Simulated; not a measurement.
# BAs (F-43m): free strain along [111] against strain, fitted and tested on a withheld row

System: BAs (F-43m), 1 B and 1 As in the cell. From the study “BAs (F-43m) under biaxial strain in the (111) plane”.

Method: DFT LDA, scalar-relativistic, plane waves, PAW; PAW set soft_1. Settings shared by all rows: cutoff 420 eV. The PAW files were made for PBE; the program adapts parts of them to the functional of the run, but their partial waves stay those of PBE, an approximation that was not tested in this session. Only the zone centre was solved, so an instability at another wavevector cannot show here.

Stress is positive in compression; energies are extrapolated to zero smearing, and E0 is that at rest; the axis is the normal of the plane; the edges not held and the atoms are relaxed in each cell.

The table, with one value held back:

```csv
strain (%),free strain along [111] (%)
-4,1.055
-3,0.775
-2,0.506
-1,0.248
0,0.000
1,-0.232
2,-0.458
3,-0.673
4,?
```

**Question.** Fit the rows given and predict the free strain along [111] at strain = 4 %.

**Law.** A free edge answers a strain in proportion at first, so a cubic holds the ratio and its change. In symbols, y = c0 + c1 x + c2 x² + c3 x³, both in %, with free strain along [111] in %.

**Fit.** Least squares on 8 rows gives c0 = 0.0018636, c1 = -0.24072, c2 = 0.0054502 and c3 = -5.3030e-5.

```csv
strain (%),computed,fit,computed − fit
-4,1.055,1.0553,-0.0003
-3,0.775,0.7745,0.0005
-2,0.506,0.5055,0.0005
-1,0.248,0.2481,-0.0001
0,0.000,0.0019,-0.0019
1,-0.232,-0.2335,0.0015
2,-0.458,-0.4582,0.0002
3,-0.673,-0.6727,-0.0003
```

At zero strain the ratio is −c1 = 0.241, the biaxial relaxation ratio of this plane.

**Prediction.** At strain = 4 % the law predicts -0.8772 %. The computed value is -0.880 %, 0.0028 below the prediction (0.3 % of it). The row lies beyond the fitted rows, so this is an extrapolation. The miss is 3.1 times the rms residual of the fit, 0.0009.

Measured cost of this study's runs, whether or not they are used above (LDA, BAs, 2 atoms, cutoff 420 eV), all on 4 threads of Intel Xeon at 2.50GHz (Skylake/Cascade Lake), shared host:

| run | k-mesh | runs | wall time |
| --- | --- | --- | --- |
| cell relaxation | 10×10×10 | 1 | 11 s |
| cell relaxation | 12×12×12 | 9 | 10 to 24 s each |
| DFPT phonons | 12×12×12 | 9 | 62 to 73 s each |

[Logs are printed without paths, hosts, clocks, repeated set-up lines and the standing remarks that a program may print on its own settings, such as how far it seeks lower states.]

[Hosts, paths, dates, database ids (printed as entryN), source tags and the programs' standing remarks are cut or masked in the printed files.]
